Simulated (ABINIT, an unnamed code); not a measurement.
# AlAs (F-43m): third-order response, part 3 of 3

Wanted: vibrational spectra of AlAs (F-43m) from linear and non-linear response.

ABINIT 10.8.3; DFT LDA, scalar-relativistic, plane waves, PseudoDojo norm-conserving pseudopotentials.

So far, mean static dielectric constant: step 6 (modes with the sum rule) 12.0; step 7 (ASR 0, chneut 0) 11.9.

**8. A second program**

A second program on the same cell, potentials, cutoff and meshes tests the implementation of the phonon response, not its convergence. Its field response is summed in its own way.

This step: DFT LDA, scalar-relativistic, plane waves, PseudoDojo norm-conserving pseudopotentials (unnamed code).

File input.yaml:

```yaml
crystal:
  lattice:
    - [0.0, 2.8132765451, 2.8132765451]
    - [2.8132765451, 0.0, 2.8132765451]
    - [2.8132765451, 2.8132765451, 0.0]
  atoms:
    - { symbol: Al, position: [0.0, 0.0, 0.0] }
    - { symbol: As, position: [0.25, 0.25, 0.25] }
kpoints:
  mp_grid: { grid: [8, 8, 8] }
hamiltonian:
  xc: lda
  pseudopotentials: { kind: nc, accuracy: standard }
scf:
  occupations: { method: fixed }
output:
  eigenvalues: true
basis:
  ecutwfc: 925.187
phonons:
  method: dfpt
  dielectric: true
  rigid_motions: translations
  raman: true
```

On the command line:

```console
$ dft run input.yaml --threads 8 --pin off --max-ram 16384MiB --backend cpu --events-out ev --progress --plain --runs-dir out
```

What it wrote:

```text
Warning: basis.ecutwfc = 925.187 eV is below the records' recommended 1088.45545 eV, and the density's cutoff is lower with it unless basis.ecutrho_ratio is high enough to keep the records' density cutoff: compare with a run at a higher cutoff
Engine: dft, aarch64-unknown-linux-gnu
Pseudopotentials: kind: nc
Pseudopotential: Al, nc, valence charge 3, recommended cutoff 598.650497 eV (normal), Al.nc.paw (PseudoDojo's, or run here from an input of PseudoDojo's; its table is named by hamiltonian.pseudopotentials.accuracy)
Pseudopotential: As, nc, valence charge 15, recommended cutoff 1088.45545 eV (normal), As.nc.paw (PseudoDojo's, or run here from an input of PseudoDojo's; its table is named by hamiltonian.pseudopotentials.accuracy)
Functional definition: SPW92
  exchange = slater_x
  correlation = pw_c
Crystal: 2 atoms, lattice volume = 44.531 Å³
Basis set: ecut = 925.187 eV, 2741 PW (Γ), exchange–correlation on 80×80×80 points (8 copies of the dense FFT grid, shifted against one another)
Bands: 13, of which v1, the nominal top of the filled ones, is band 9 counted from 1 (8 counted from 0)
Symmetry: 24 space group operations
k-points: 95 of 512 (irreducible under 4 space group operations, time reversal used)
Non-local potential: Al, projectors of the file, l = 0: 2, l = 1: 2, l = 2: 2
Non-local potential: As, projectors of the file, l = 0: 2, l = 1: 2, l = 2: 2
Initial density: superposition of atomic densities (chi_scale 0.1, normalization cell, long waves kept (reshape's long-wave potential 0.00 eV rms))
Initial wavefunctions: pseudopotential atomic-orbital guess
Functional: x = slater, c = lda
SCF iter   1: F=—  HF=-2948.964084 eV  |F-HF|=—  |Δ(HF+E_count)|=         —  Δρ=3.91e-2  dr2=6.91e-1  ethr=3.10e-3  ⟨swp⟩=5.0  Hψ=6474  notcnv=0  defer=178
preconditioner: auto → none  [insulator: Δε(μ)=1.820 eV  Ē_g=10.198 eV  n_scr=14 (ndim 8)  ℏωp=15.7 eV  f_vac=0.000  ε∞_Penn≈3.4]
SCF iter   2: F=—  HF=-2948.774617 eV  |F-HF|=—  |Δ(HF+E_count)|=   1.89e-1  Δρ=1.64e-2  dr2=8.96e-2  ethr=3.10e-3  ⟨swp⟩=2.0  Hψ=2199  notcnv=0  defer=176
SCF iter   3: F=—  HF=-2948.754318 eV  |F-HF|=—  |Δ(HF+E_count)|=   2.03e-2  Δρ=3.99e-3  dr2=5.95e-3  ethr=4.98e-4  ⟨swp⟩=3.0  Hψ=2292  notcnv=0  defer=180
SCF iter   4: F=—  HF=-2948.752779 eV  |F-HF|=—  |Δ(HF+E_count)|=   1.54e-3  Δρ=1.02e-3  dr2=1.35e-4  ethr=3.31e-5  ⟨swp⟩=2.1  Hψ=1755  notcnv=0  defer=183
SCF iter   5: F=—  HF=-2948.752747 eV  |F-HF|=—  |Δ(HF+E_count)|=   3.13e-5  Δρ=4.75e-5  dr2=4.59e-7  ethr=7.48e-7  ⟨swp⟩=2.8  Hψ=2174  notcnv=0  defer=180
SCF iter   6: F=—  HF=-2948.752748 eV  |F-HF|=—  |Δ(HF+E_count)|=   3.44e-7  Δρ=8.36e-6  dr2=8.80e-9  ethr=2.55e-9  ⟨swp⟩=2.7  Hψ=2177  notcnv=0  defer=180
SCF iter   7: F=-2948.752748 eV  HF=-2948.752748 eV  |F-HF|=2.73e-11  |Δ(HF+E_count)|=   1.32e-9  Δρ=5.37e-7  dr2=5.64e-11  ethr=1.00e-12  ⟨swp⟩=9.8  Hψ=10126  notcnv=0
SCF 1 converged in 7 iterations: F = -2948.752748 eV  dr2 = 5.64e-11
DFPT response loops at Γ: preconditioner auto → none (the input reference at scf.mixing.eps_inf says where Resta's filter doesn't serve); β = 0.50; Broyden in place of MSR1
── the response to a field inside a basis, on 10×10×10 k-points: an SCF that follows is theirs, and a resumed run solves both again ──
Bands: 10, of which v1, the nominal top of the filled ones, is band 9 counted from 1 (8 counted from 0)
k-points: 110
Initial density: handed on by an earlier stage of this run
Initial wavefunctions: pseudopotential atomic-orbital guess (no wavefunctions were taken with the density)
Eigensolver: Dense (110 Hₖ)
SCF iter   1: F=—  HF=-2948.873487 eV  |F-HF|=—  |Δ(HF+E_count)|=         —  Δρ=5.07e-3  dr2=1.57e-3  ethr=1.00e-1
preconditioner: auto → none  [insulator: Δε(μ)=1.472 eV  Ē_g=7.724 eV  n_scr=14 (ndim 8)  ℏωp=15.7 eV  f_vac=0.002  ε∞_Penn≈5.2]
SCF iter   2: F=—  HF=-2948.872680 eV  |F-HF|=—  |Δ(HF+E_count)|=   8.07e-4  Δρ=2.08e-3  dr2=1.89e-4  ethr=8.73e-6
SCF iter   3: F=—  HF=-2948.872583 eV  |F-HF|=—  |Δ(HF+E_count)|=   9.71e-5  Δρ=3.66e-4  dr2=7.04e-6  ethr=1.05e-6
SCF iter   4: F=—  HF=-2948.872581 eV  |F-HF|=—  |Δ(HF+E_count)|=   1.96e-6  Δρ=1.05e-4  dr2=4.99e-7  ethr=3.91e-8
SCF iter   5: F=—  HF=-2948.872581 eV  |F-HF|=—  |Δ(HF+E_count)|=   1.45e-7  Δρ=7.38e-6  dr2=2.48e-9  ethr=2.77e-9
SCF iter   6: F=-2948.872581 eV  HF=-2948.872581 eV  |F-HF|=3.64e-12  |Δ(HF+E_count)|=  7.14e-11  Δρ=7.25e-7  dr2=4.55e-11  ethr=1.38e-11
SCF 1 converged in 6 iterations: F = -2948.872581 eV  dr2 = 4.55e-11
DFPT response loops at Γ: mixed as the last ones told, above
DFPT response loops at Γ: mixed as the last ones told, above
WARN: field response: ε∞ stands inside a basis, on 10×10×10 points; the force constants stand on the 8×8×8 k-mesh, whose period is 11.24 times the interband length at k = (0.0000, 0.0000, 0.0000), direct gap 1.980 eV, under 14: take them and everything formed from them as unconverged, and compare with a denser kpoints.mp_grid
SCF converged after 7 iterations
Free energy (F): -2948.752748 eV
Harris-Foulkes:  -2948.752748 eV  (|F-HF|=2.73e-11)
Internal energy: -2948.752748 eV  (E = F + TS)
E sigma→0 (E₀):  -2948.752748 eV
Fermi energy:    6.450339 eV
--- Per-component energies (eV) ---
  E_band       = -267.869022
  E_kinetic    = 2090.274670
  E_local      = -2551.868235  (includes V_loc(G=0)·N_el)
  E_nonlocal   = -1369.132676
  E_hartree    = 1013.776053
  E_xc         = -666.602280
  E_vxc        = -464.694570  (∫ρ·V_xc dr)
  E_ewald      = -1465.200280
  E_smearing   = -0.000000  (= −TS)
  E_closure    = 0.000000  (closes the sum)
  Σ components = -2948.752748   (vs F -2948.752748, Δ=0.00e0)
--- Band table (eV; the first three rows and the last of 95) ---
  k-point 0: bands = [... 5 lower, -5.5692, 6.4503, 6.4503, 6.4503, 8.4303, 10.7515, 10.7515, 10.7515]
  k-point 1: bands = [... 5 lower, -5.4139, 4.9879, 6.2867, 6.2867, 9.2003, 11.0356, 11.0356, 11.1392]
  k-point 2: bands = [... 5 lower, -4.9827, 3.0001, 5.9647, 5.9647, 9.0167, 11.3746, 11.3746, 12.8787]
  k-point 94: bands = [... 5 lower, -3.5347, 1.3070, 3.1891, 3.5561, 10.7244, 12.1168, 12.1429, 12.4736]
--- Phonons (Γ-DFPT): 2 representative perturbations + reference, on 95 of 512 k-points (Σ response iterations 6) ---
  k mesh reduced under 4 symmetry operations, with k and −k counted as one. Each operation leaves every solved perturbation unchanged. A smaller set is not considered because the run solves the response to a homogeneous field
  ASR residual: 9.073e-4 → 0.000e0 eV/Å²; symmetrization residual: 2.077e-5 eV/Å²
  ASR residual per site (eV/Å²): 1.06e-4 9.07e-4
  Γ frequencies (cm⁻¹): 0.00 0.00 0.00 358.41 358.41 358.41
  ε∞ (high-frequency dielectric tensor):
        9.399224    -0.000000    -0.000000
       -0.000000     9.399224     0.000000
       -0.000000     0.000000     9.399224
  ε⁰ (static dielectric tensor: ions relaxed, cell fixed):
       11.371134    -0.000000    -0.000000
       -0.000000    11.371134     0.000000
       -0.000000     0.000000    11.371134
  ε⁰ − ε∞ (ionic part):
        1.971911    -0.000000    -0.000000
       -0.000000     1.971911     0.000000
       -0.000000     0.000000     1.971911
  softest optical mode at Γ: 358.41 cm⁻¹; the repairs (sum rule, projections) moved no ω² at Γ by more than (2.13 cm⁻¹)²
  Born effective charges Z* (e; rows j = field, columns β = displacement):
    site 0:
         2.13249   -0.00000   -0.00000
         0.00000    2.13249    0.00000
        -0.00000    0.00000    2.13249
    site 1:
        -2.13249    0.00000    0.00000
        -0.00000   -2.13249   -0.00000
         0.00000   -0.00000   -2.13249
  Z* charge neutrality: 1.095e-3 e pre-enforcement
  solved inside a basis spanned on kpoints, on 10×10×10 k-points transformed towards the longest dipole: ε∞ is read to err by 3.0e-2, Z* by 1.7e-2 e (field_mesh: kpoints solves on kpoints); Z* is corrected for what the basis lacks
  Raman tensors (in the event stream and the table raman_tensors.tsv): an entry may err by 1.8e-2 Å², one of the second-order susceptibility by 1.6e-1 pm/V (basis, points and sum rule); their sum over the sites missed zero by 2.819e-4 Å² ahead of its enforcement
  optical modes at Γ without the LO–TO term, one row a degenerate level:
      ω (cm⁻¹)  modes    IR ((D/Å)²/amu)  static Raman (Å⁴/amu)  depolarisation
        358.41      3            15.8662               213.5533           0.750
  optical modes at Γ + LO–TO along q̂ = [1.0000, 0.0000, 0.0000]:
      ω (cm⁻¹)  modes    IR ((D/Å)²/amu)  static Raman (Å⁴/amu)  depolarisation
        358.41      2            10.5774               142.3689           0.750
        394.22      1             5.2887               176.7181           0.750
  optical modes at Γ + LO–TO along q̂ = [0.0000, 1.0000, 0.0000]:
      ω (cm⁻¹)  modes    IR ((D/Å)²/amu)  static Raman (Å⁴/amu)  depolarisation
        358.41      2            10.5774               142.3689           0.750
        394.22      1             5.2887               176.7181           0.750
  optical modes at Γ + LO–TO along q̂ = [0.0000, 0.0000, 1.0000]:
      ω (cm⁻¹)  modes    IR ((D/Å)²/amu)  static Raman (Å⁴/amu)  depolarisation
        358.41      2            10.5774               142.3689           0.750
        394.22      1             5.2887               176.7181           0.750
```

Elapsed: 52 s, on 8 threads of Arm Neoverse V2, shared host; peak memory 1.5 GiB.

This step gave:

```
sum-rule residual before enforcement             : 9.07e-4 eV/Å²
miss of the charge sum rule                      : 0.001095 e
estimated error of the dielectric tensor         : 0.02965
estimated error of the Born charges              : 0.01666 e
mean high-frequency dielectric constant          : 9.399
largest Born charge in size (third of the trace) : 2.132 e
mean static dielectric constant                  : 11.37
highest mode moved by the LO-TO term             : 394.2 cm⁻¹
```

Transverse modes. Infrared lines, with heights relative to the strongest:

```
position (cm⁻¹)  label  IR intensity ((D/Å)²/amu), degenerate modes summed, relative
            358     T2                                                           100
```

Activity x (w_L - w)^4 (n + 1)/w, 532 nm, 300 K. Lines of the Raman spectrum (strongest = 100):

```
position (cm⁻¹)  label  Stokes intensity, strongest 100
            358     T2                              100
```

The log warns that the force constants on this k mesh are to be taken as unconverged.

**9. Side by side: ABINIT PseudoDojo and the unnamed code, PseudoDojo**

Numbers from this step:

| Quantity | Value |
| --- | --- |
| root-mean-square difference | 0 cm⁻¹ |
| largest difference | 0 cm⁻¹ |

Frequencies side by side, by row:

```
q (reciprocal lattice)  mode  ABINIT PseudoDojo (cm⁻¹)  unnamed, PseudoDojo (cm⁻¹)
                 0 0 0     1                         0                          0
                 0 0 0     2                         0                          0
                 0 0 0     3                         0                          0
                 0 0 0     4                     358.4                      358.4
                 0 0 0     5                     358.4                      358.4
                 0 0 0     6                     358.4                      358.4
```

The two runs side by side. Further quantities:

```
                                                                               quantity  ABINIT PseudoDojo  unnamed, PseudoDojo
                                                                                mean ε∞              9.949               9.399
largest Born charge in size (e; the first before, the second after the charge sum rule)              2.198               2.132
                                                       summed IR intensity ((D/Å)²/amu)              16.24               15.87
                                                         summed Raman activity (Å⁴/amu)              280.3               213.6
```

At the zone centre the largest difference (acoustic modes at Γ apart) is 0.003 % of the highest mode; the summed Raman activity differs by 31 %.

**10. What came out**

```
space group after relaxation                                                            : F-43m
volume per atom                                                                         : 22.3 Å³
highest optical zone-centre mode (no LO-TO term)                                        : 358.4 cm⁻¹
highest mode moved by the LO-TO term (probably not converged in the k mesh)             : 393.1 cm⁻¹
mean high-frequency dielectric constant (probably not converged in the k mesh)          : 9.95
largest Born charge in size (third of the trace) (probably not converged in the k mesh) : 2.20 e
mean static dielectric constant (probably not converged in the k mesh)                  : 12.0
imaginary optical modes at the zone centre (no q mesh in this session)                  : none
largest difference from the unnamed code, PseudoDojo                                              : 0 cm⁻¹
```

**Reading.** The largest Raman activity of AlAs (F-43m) lies at 358 cm⁻¹ and the strongest infrared line at 358 cm⁻¹ (transverse modes). At the LDA level the optical modes of AlAs (F-43m) at the zone centre (no LO-TO term) lie at 358 cm⁻¹. The base run prints -11 GPa, mostly the error of a finite basis; the relaxation, with a smoothed cutoff, had brought the cell to rest. An error of this size shows a cutoff that is short for these files. Along the directions run, the highest mode that the macroscopic field moves lies at 393 cm⁻¹. Lattice motion raises the mean dielectric constant from 9.949 to 11.97. The Born charges miss their sum rule by 0.081 e, a sign that the k mesh or the cutoff is short for the field response. The Raman intensities rest on static tensors of the transverse modes; green light lies near or above this gap, where resonance changes them. ε∞, the Born charges and what follows from them are probably not converged in the k mesh. The Lyddane-Sachs-Teller relation holds: (ωLO/ωTO)² is 1.20 and ε₀/ε∞ is 1.20. ABINIT PseudoDojo and the unnamed code, PseudoDojo agree to 0.01 cm⁻¹ (0.003 % of the highest mode compared) on all solved modes but the acoustic ones at Γ, without the LO-TO term. The highest LO mode, which hangs on the field response, is 393 against 394 cm⁻¹. The mean ε∞ is 9.949 against 9.399: the first is summed on the ground state's k mesh, while the unnamed code refines the mesh of its field response. These are harmonic frequencies at zero temperature: anharmonic shifts and linewidths and thermal expansion are left out. The unnamed code warns that the cutoff lies 15 % under the one recommended for these files; agreement at one cutoff is not convergence. The unnamed code's log warns that force constants on this k mesh are to be taken as unconverged, an error that the frequencies of both programs share.

[Host names and launcher messages were left out of these logs when they were recorded.]

[Logs are printed without paths, hosts, clocks, repeated set-up lines and the standing remarks that a program may print on its own settings, such as how far it seeks lower states.]

[Hosts, paths, dates, database ids (printed as entryN), source tags and the programs' standing remarks are cut or masked in the printed files.]
